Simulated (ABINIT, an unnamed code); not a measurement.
# Sr2H6Os (Fm-3m): one GW calculation in two programs, part 2 of 3

Aim: repeat a many-body step on Sr2H6Os (Fm-3m) in a second program.

ABINIT 10.8.3 and the unnamed code; PBEsol and many-body steps on it, plane waves. Known limits of the many-body steps: not at the basis limit; no spin polarisation; d states lean on the start; no spin-orbit coupling; coarse k mesh.

So far. Step 3 (Screening, 2×2×2 mesh, 94 bands, screening to 114.3 eV): Local fields lower ε∞ by 18 %. On a Γ-centred mesh this coarse the value itself is usually too large, while a short band sum pulls it down. Step 4 (ABINIT, norm-conserving, Godby-Needs plasmon pole): The gap on the mesh goes from 2.32 eV to 3.46 eV, a correction of +1.14 eV.

**6. ABINIT, norm-conserving, contour deformation**

This step: G0W0 on PBEsol, plane waves, norm-conserving pseudopotentials.

File run.abi:

```
acell 3*1.0 Angstrom
rprim 
  -0.000000000000 3.812277830000 3.812277830000
  3.812277830000 -0.000000000000 3.812277830000
  3.812277830000 3.812277830000 0.000000000000
ntypat 3
znucl 38 1 76
natom 9
typat 1 1 2 2 2 2 2 2 3
xred 
  0.750000000000 0.750000000000 0.750000000000
  0.250000000000 0.250000000000 0.250000000000
  0.773847590000 0.773847590000 0.226152410000
  0.226152410000 0.773847590000 0.226152410000
  0.773847590000 0.226152410000 0.226152410000
  0.226152410000 0.226152410000 0.773847590000
  0.773847590000 0.226152410000 0.773847590000
  0.226152410000 0.773847590000 0.773847590000
  0.000000000000 0.000000000000 0.000000000000
pp_dirpath "pseudos"
pseudos "Sr.upf, H.upf, Os.upf"
ecut 33
ngkpt 2 2 2
nshiftk 1
shiftk 0 0 0
kptopt 1
chksymbreak 0
istwfk *1
occopt 1
irdwfk 1
optdriver 4
nband 94
gwcalctyp 2
ecutsigx 33
symsigma 1
nkptgw 2
kptgw 
  0.0000000000 0.0000000000 0.0000000000
  0.5000000000 0.5000000000 0.0000000000
bdgw 
  19 24
  20 23
ecuteps 4.2
irdscr 1
indata_prefix "in"
outdata_prefix "out"
tmpdata_prefix "tmp"
```

On the command line:

```
$ OMP_NUM_THREADS=1 mpirun -n 4 abinit run.abi > log
```

Numbers of over 12 decimals in the logs are rounded to 6 here.

Log:

```text
.Version 10.8.3 of ABINIT. v10.8.2 released Aug 2026.

 Symmetries : space group Fm -3 m (#225); Bravais cF (face-center cubic)
[... echo of the input left out ...]
== DATASET  1 ==================================================================
-   mpi_nproc: 4, omp_nthreads: 1 (-1 if OMP is not activated)

--- !DatasetInfo
iteration_state: {dtset: 1, }
dimensions: {natom: 9, nkpt: 3, mband: 94, nsppol: 1, nspinor: 1, nspden: 1, mpw: 6855, }
cutoff_energies: {ecut:  33.0, pawecutdg:  -1.0, }
electrons: {nelect:   4.20000000E+01, charge:   0.00000000E+00, occopt:   1.00000000E+00, tsmear:   1.00000000E-02, }

 SIGMA: Calculation of the GW corrections

 Based on a program developped by R.W. Godby, V. Olevano, G. Onida, and L. Reining.
 Incorporated in ABINIT by V. Olevano, G.-M. Rignanese, and M. Torrent.
.Using double precision arithmetic ; gwpc =  8

[... cell and pseudopotentials left out ...]
--------------------------------------------------------------------------------

 ==== K-mesh for the wavefunctions ====
 Number of points in the irreducible wedge :     3
[... list of points left out ...]
 Together with 48 symmetry operations and time-reversal symmetry
 yields     8 points in the full Brillouin Zone.

 ==== Q-mesh for screening function ====
 Number of points in the irreducible wedge :     3
[... list of points left out ...]
 Together with 48 symmetry operations and time-reversal symmetry
 yields     8 points in the full Brillouin Zone.

 vcoul_init : cutoff-mode = AUXILIARY_FUNCTION
 q-points for optical limit:   1
     1)      0.000010    0.000020    0.000030
 setmesh: FFT mesh size selected  =    54x   54x   54
          total number of points  =       157464

 Number of electrons calculated from density =   42.0000; Expected =   42.0000
[...]
number of omega for Sigma on real axis              0
 max omega for Sigma on real axis  [eV]           0.00
 zcut for avoiding poles [eV]                     0.10

 EPSILON^-1 parameters (SCR file):
 dimension of the eps^-1 matrix on file            331
 dimension of the eps^-1 matrix used               331
 number of plane-waves for wavefunctions          6855
 number of bands                                    94
 number of q-points in IBZ                           3
 number of frequencies                              24
 number of real frequencies                         16
 number of imag frequencies                          8

 matrix elements of self-energy operator (all in [eV])

 Perturbative Calculation

--- !SelfEnergy_ee
iteration_state: {dtset: 1, }
kpoint     : [   0.000,    0.000,    0.000, ]
spin       : 1
KS_gap     :    3.883
QP_gap     :    4.581
Delta_QP_KS:    0.698
data: !SigmaeeData |
     Band     E0 <VxcDFT>   SigX SigC(E0)      Z dSigC/dE  Sig(E)    E-E0       E
       19   5.036 -16.892 -19.628   3.206   0.758  -0.319 -16.536   0.356   5.392
       19   0.000   0.000   0.000   0.000   0.000   0.000   0.000   0.000   0.000
       20   5.036 -16.892 -19.628   3.206   0.758  -0.319 -16.536   0.356   5.392
[...]
--- !SelfEnergy_ee
iteration_state: {dtset: 1, }
kpoint     : [   0.500,    0.500,    0.000, ]
spin       : 1
KS_gap     :    2.382
QP_gap     :    3.465
Delta_QP_KS:    1.083
data: !SigmaeeData |
     Band     E0 <VxcDFT>   SigX SigC(E0)      Z dSigC/dE  Sig(E)    E-E0       E
[...]
23   8.369  -9.944  -4.811  -3.396   0.817  -0.224  -8.525   1.419   9.788
       23   0.000   0.000   0.000   0.000   0.000   0.000   0.000   0.000   0.000

== END DATASET(S) ==============================================================
================================================================================

 -outvars: echo values of variables after computation  --------
           etotal      0.0000000000E+00
            nband          94
             nkpt           3
          spgroup         225
 [... the other variables as echoed above ...]

 Calculation completed.
```

Numbers from this step:

| Property | Result |
| --- | --- |
| G0W0 gap on the points computed | 3.429 eV |
| starting gap on the mesh | 2.319 eV |
| k of the valence top | 0, 0, 0 |
| k of the conduction bottom | 0.5, 0.5, 0 |
| Z at the valence top | 0.758 |
| Z at the conduction bottom | 0.809 |
| least direct G0W0 gap on the computed points | 3.465 eV |

Against G0W0 in ABINIT (2×2×2 mesh, 94 bands, screening to 114.3 eV, Godby-Needs plasmon pole), the gap moves by −0.035 eV.

**7. The unnamed code, norm-conserving, Godby-Needs plasmon pole**

This step: unnamed code; G0W0 on PBEsol, plane waves, norm-conserving pseudopotentials.

Now the one-shot GW correction: screening in the RPA, then the self-energy of the levels asked for.

File input.yaml:

```yaml
crystal:
  lattice:
    - [0.0, 3.81227783, 3.81227783]
    - [3.81227783, 0.0, 3.81227783]
    - [3.81227783, 3.81227783, 0.0]
  atoms:
    - { symbol: Sr, position: [0.75, 0.75, 0.75] }
    - { symbol: Sr, position: [0.25, 0.25, 0.25] }
    - { symbol: H, position: [0.77384759, 0.77384759, 0.22615241] }
    - { symbol: H, position: [0.22615241, 0.77384759, 0.22615241] }
    - { symbol: H, position: [0.77384759, 0.22615241, 0.22615241] }
    - { symbol: H, position: [0.22615241, 0.22615241, 0.77384759] }
    - { symbol: H, position: [0.77384759, 0.22615241, 0.77384759] }
    - { symbol: H, position: [0.22615241, 0.77384759, 0.77384759] }
    - { symbol: Os, position: [0.0, 0.0, 0.0] }
kpoints:
  mp_grid: { grid: [2, 2, 2] }
hamiltonian:
  xc: pbesol
  pseudopotentials: { kind: nc, accuracy: standard }
scf:
  occupations: { method: fixed }
gw:
  n_empty_bands: 73
  ecut_chi: 114.29
  qp_bands: [v2, c2]
  qp_kpoints: [[0.0, 0.0, 0.0], [0.5, 0.5, 0.0]]
  screening: { model: godby_needs }
  pair_densities: pseudo
  plasmon_pole_fit_frequency: 22.8607
basis:
  ecutwfc: 897.98
```

On the command line:

```
$ dft run input.yaml --threads 4 --pin off --max-ram 7372MiB --backend cpu --events-out ev --progress --plain --runs-dir out
```

Log:

```text
Warning: basis.ecutwfc = 897.98 eV is below the records' recommended 1006.821291 eV, and the density's cutoff is lower with it unless basis.ecutrho_ratio is high enough to keep the records' density cutoff: compare with a run at a higher cutoff
Engine: dft, aarch64-unknown-linux-gnu
Pseudopotentials: kind: nc
Pseudopotential: Sr, nc, valence charge 10, recommended cutoff 925.187132 eV (normal), Sr.nc.paw (PseudoDojo's, or run here from an input of PseudoDojo's; its table is named by hamiltonian.pseudopotentials.accuracy)
Pseudopotential: H, nc, valence charge 1, recommended cutoff 979.609905 eV (normal), H.nc.paw (PseudoDojo's, or run here from an input of PseudoDojo's; its table is named by hamiltonian.pseudopotentials.accuracy)
Pseudopotential: Os, nc, valence charge 16, recommended cutoff 1006.821291 eV (normal), Os.nc.paw (PseudoDojo's, or run here from an input of PseudoDojo's; its table is named by hamiltonian.pseudopotentials.accuracy)
Functional definition: PBEsol
  exchange = pbesol_x
  correlation = pbesol_c
Crystal: 9 atoms, lattice volume = 110.811 Å³
Basis set: ecut = 897.98 eV, 6855 PW (Γ)
Bands: 30, of which v1, the nominal top of the filled ones, is band 21 counted from 1 (20 counted from 0)
Symmetry: 48 space group operations
Space group: Fm-3m (ITA 225), of the structure as read, at distance tolerance 4.8e-5 Å
k-points: 3 of 8
Non-local potential: Sr, projectors of the file, l = 0: 2, l = 1: 2, l = 2: 2
Non-local potential: H, projectors of the file, l = 0: 2, l = 1: 1
Non-local potential: Os, projectors of the file, l = 0: 2, l = 1: 2, l = 2: 2, l = 3: 2
Initial density: superposition of atomic densities (chi_scale 0.1, normalization cell, long waves kept (reshape's long-wave potential 0.00 eV rms))
Initial wavefunctions: pseudopotential atomic-orbital guess
Functional: x = pbesol(κ = 0.804, μ = 0.123457), c = pbesol(β = 0.046)
SCF iter   1: F=—  HF=-4716.204237 eV  |F-HF|=—  |Δ(HF+E_count)|=         —  Δρ=9.33e-2  dr2=1.13e1  ethr=3.10e-3  ⟨swp⟩=5.3  Hψ=395  notcnv=0  defer=15
preconditioner: auto → none  [insulator: Δε(μ)=2.167 eV  Ē_g=13.340 eV  n_scr=14 (ndim 8)  ℏωp=19.3 eV  f_vac=0.000  ε∞_Penn≈3.1]
SCF iter   2: F=—  HF=-4716.589926 eV  |F-HF|=—  |Δ(HF+E_count)|=   3.86e-1  Δρ=7.74e-2  dr2=1.59e1  ethr=3.10e-3  ⟨swp⟩=5.7  Hψ=322  notcnv=0  defer=15
SCF iter   3: F=—  HF=-4713.449322 eV  |F-HF|=—  |Δ(HF+E_count)|=    3.14e0  Δρ=2.62e-2  dr2=5.57e-1  ethr=3.10e-3  ⟨swp⟩=3.0  Hψ=207  notcnv=0  defer=18
SCF iter   4: F=—  HF=-4713.298226 eV  |F-HF|=—  |Δ(HF+E_count)|=   1.51e-1  Δρ=4.18e-3  dr2=7.40e-3  ethr=1.33e-3  ⟨swp⟩=2.3  Hψ=146  notcnv=0  defer=19
SCF iter   5: F=—  HF=-4713.297965 eV  |F-HF|=—  |Δ(HF+E_count)|=   2.61e-4  Δρ=1.49e-3  dr2=1.30e-3  ethr=1.76e-5  ⟨swp⟩=3.0  Hψ=158  notcnv=0  defer=19
SCF iter   6: F=—  HF=-4713.297860 eV  |F-HF|=—  |Δ(HF+E_count)|=   1.05e-4  Δρ=4.75e-4  dr2=1.79e-4  ethr=3.11e-6  ⟨swp⟩=2.0  Hψ=120  notcnv=0  defer=19
SCF iter   7: F=—  HF=-4713.297814 eV  |F-HF|=—  |Δ(HF+E_count)|=   4.55e-5  Δρ=8.09e-5  dr2=2.46e-6  ethr=4.27e-7  ⟨swp⟩=2.0  Hψ=140  notcnv=0  defer=17
SCF iter   8: F=—  HF=-4713.297814 eV  |F-HF|=—  |Δ(HF+E_count)|=   3.52e-7  Δρ=1.95e-5  dr2=1.87e-7  ethr=5.86e-9  ⟨swp⟩=2.0  Hψ=148  notcnv=0  defer=13
SCF iter   9: F=-4713.297814 eV  HF=-4713.297814 eV  |F-HF|=3.45e-9  |Δ(HF+E_count)|=   8.86e-8  Δρ=2.84e-6  dr2=4.70e-9  ethr=2.38e-10  ⟨swp⟩=15.0  Hψ=553  notcnv=0
SCF 1 converged in 9 iterations: F = -4713.297814 eV  dr2 = 4.70e-9
NSCF: frozen V_eff on 3 k-points
G₀W₀ screening: q 1/3
[... further progress lines ...]
NSCF: frozen V_eff on 1 k-points
NSCF: frozen V_eff on 1 k-points
SCF converged after 9 iterations
Free energy (F): -4713.297814 eV
Harris-Foulkes:  -4713.297814 eV  (|F-HF|=3.45e-9)
Internal energy: -4713.297814 eV  (E = F + TS)
E sigma→0 (E₀):  -4713.297814 eV
Fermi energy:    6.950685 eV
--- Per-component energies (eV) ---
  E_band       = -501.458857
  E_kinetic    = 1350.566830
  E_local      = -3753.791241  (includes V_loc(G=0)·N_el)
  E_nonlocal   = 414.833711
  E_hartree    = 1142.521022
  E_xc         = -1069.537517
  E_vxc        = -798.108308  (∫ρ·V_xc dr)
  E_ewald      = -2797.890620
  E_smearing   = -0.000000  (= −TS)
  E_closure    = -0.000000  (closes the sum)
  Σ components = -4713.297814   (vs F -4713.297814, Δ=0.00e0)
--- Band table (eV) ---
  k-point 0: bands = [... 17 lower, 4.5951, 6.9507, 6.9507, 6.9507, 10.8669, 10.9933, 10.9933, 14.3263, ... 5 higher]
  k-point 1: bands = [... 17 lower, 5.3189, 6.5684, 6.8567, 6.8567, 10.8909, 11.0570, 11.0570, 11.7923, ... 5 higher]
  k-point 2: bands = [... 17 lower, 5.2919, 6.2440, 6.8876, 6.8876, 9.2881, 10.3133, 11.3792, 11.7137, ... 5 higher]
--- G₀W₀: ω_p = 22.8607 eV, 8 q-points, 73 empty bands' worth ---
  eigenvalues of the whole cell's RPA ε∞ on this k-mesh (on a slab, of 1 + 4πα/V) = 4.3453, 4.3453, 4.3453; static W/v taken at q = 0 is 0.230136
  GN-PPA: 276066/747989 pairs with Re ω̃² < 0 across q-mesh
  bands read: the sum over 94 bands ends inside a degenerate multiplet in 1 slot, whose members it reads at an even weight; the widest, k=0: bands 93 to 95 (counted from 1) at 2/3 each
    ik  band        ε_KS         Σx   Σc(E_QP)       V_xc       Z   E_QP_lin       E_QP  E_QP is
     0    20      6.9507   -20.3732     3.4555   -16.9198  0.7891     6.9528     6.9528  root
     0    21      6.9507   -20.3732     3.4555   -16.9198  0.7891     6.9528     6.9528  root
     0    22     10.8669    -4.1661    -3.7582    -8.7613  0.8358    11.7077    11.7038  root
     0    23     10.9933    -7.1882    -4.1201   -12.8456  0.8195    12.5493    12.5305  root
     2    20      6.8876   -20.1951     3.4190   -16.8032  0.7890     6.9147     6.9147  root
     2    21      6.8876   -20.1951     3.4190   -16.8032  0.7890     6.9147     6.9147  root
     2    22      9.2881    -7.7755    -3.4706   -12.4814  0.8243    10.5322    10.5234  root
     2    23     10.3133    -4.8062    -3.9606    -9.9408  0.8320    11.4968    11.4872  root
```

Wall time 3.1 s (4 threads); peak memory 0.51 GiB; 11 s of CPU time.

This step gave:

| Item | Value |
| --- | --- |
| G0W0 gap on the points computed | 3.571 eV |
| starting gap on the mesh | 2.337 eV |
| Z at the valence top | 0.7891 |
| Z at the conduction bottom | 0.8243 |
| k of the valence top | 0, 0, 0 |
| k of the conduction bottom | 0, -0.5, -0.5 |
| gap by the linearised equation | 3.579 eV |

Against G0W0 in ABINIT (2×2×2 mesh, 94 bands, screening to 114.3 eV, Godby-Needs plasmon pole), the gap moves by +0.107 eV.

(Continued in part 3 of 3.)

[Paths, hosts, dates, memory and timing lines, banners, echoed tables and standing remarks are left out of the program output.]

[Logs are printed without paths, hosts, clocks, repeated set-up lines and the standing remarks that a program may print on its own settings, such as how far it seeks lower states.]

[Runs of the session that timed out or met a known fault of the program may be left out.]

[Hosts, paths, dates, database ids (printed as entryN), source tags and the programs' standing remarks are cut or masked in the printed files.]

[G0W0 gaps are taken among the corrected bands and points alone; a level outside them can change the order at an edge.]

[Where the unnamed code stands beside ABINIT at settings called matched, ABINIT's density can come from a denser mesh and the files from another edition; pairs whose starting gaps differed by over 0.03 eV were left out, so agreement reads better than it is.]
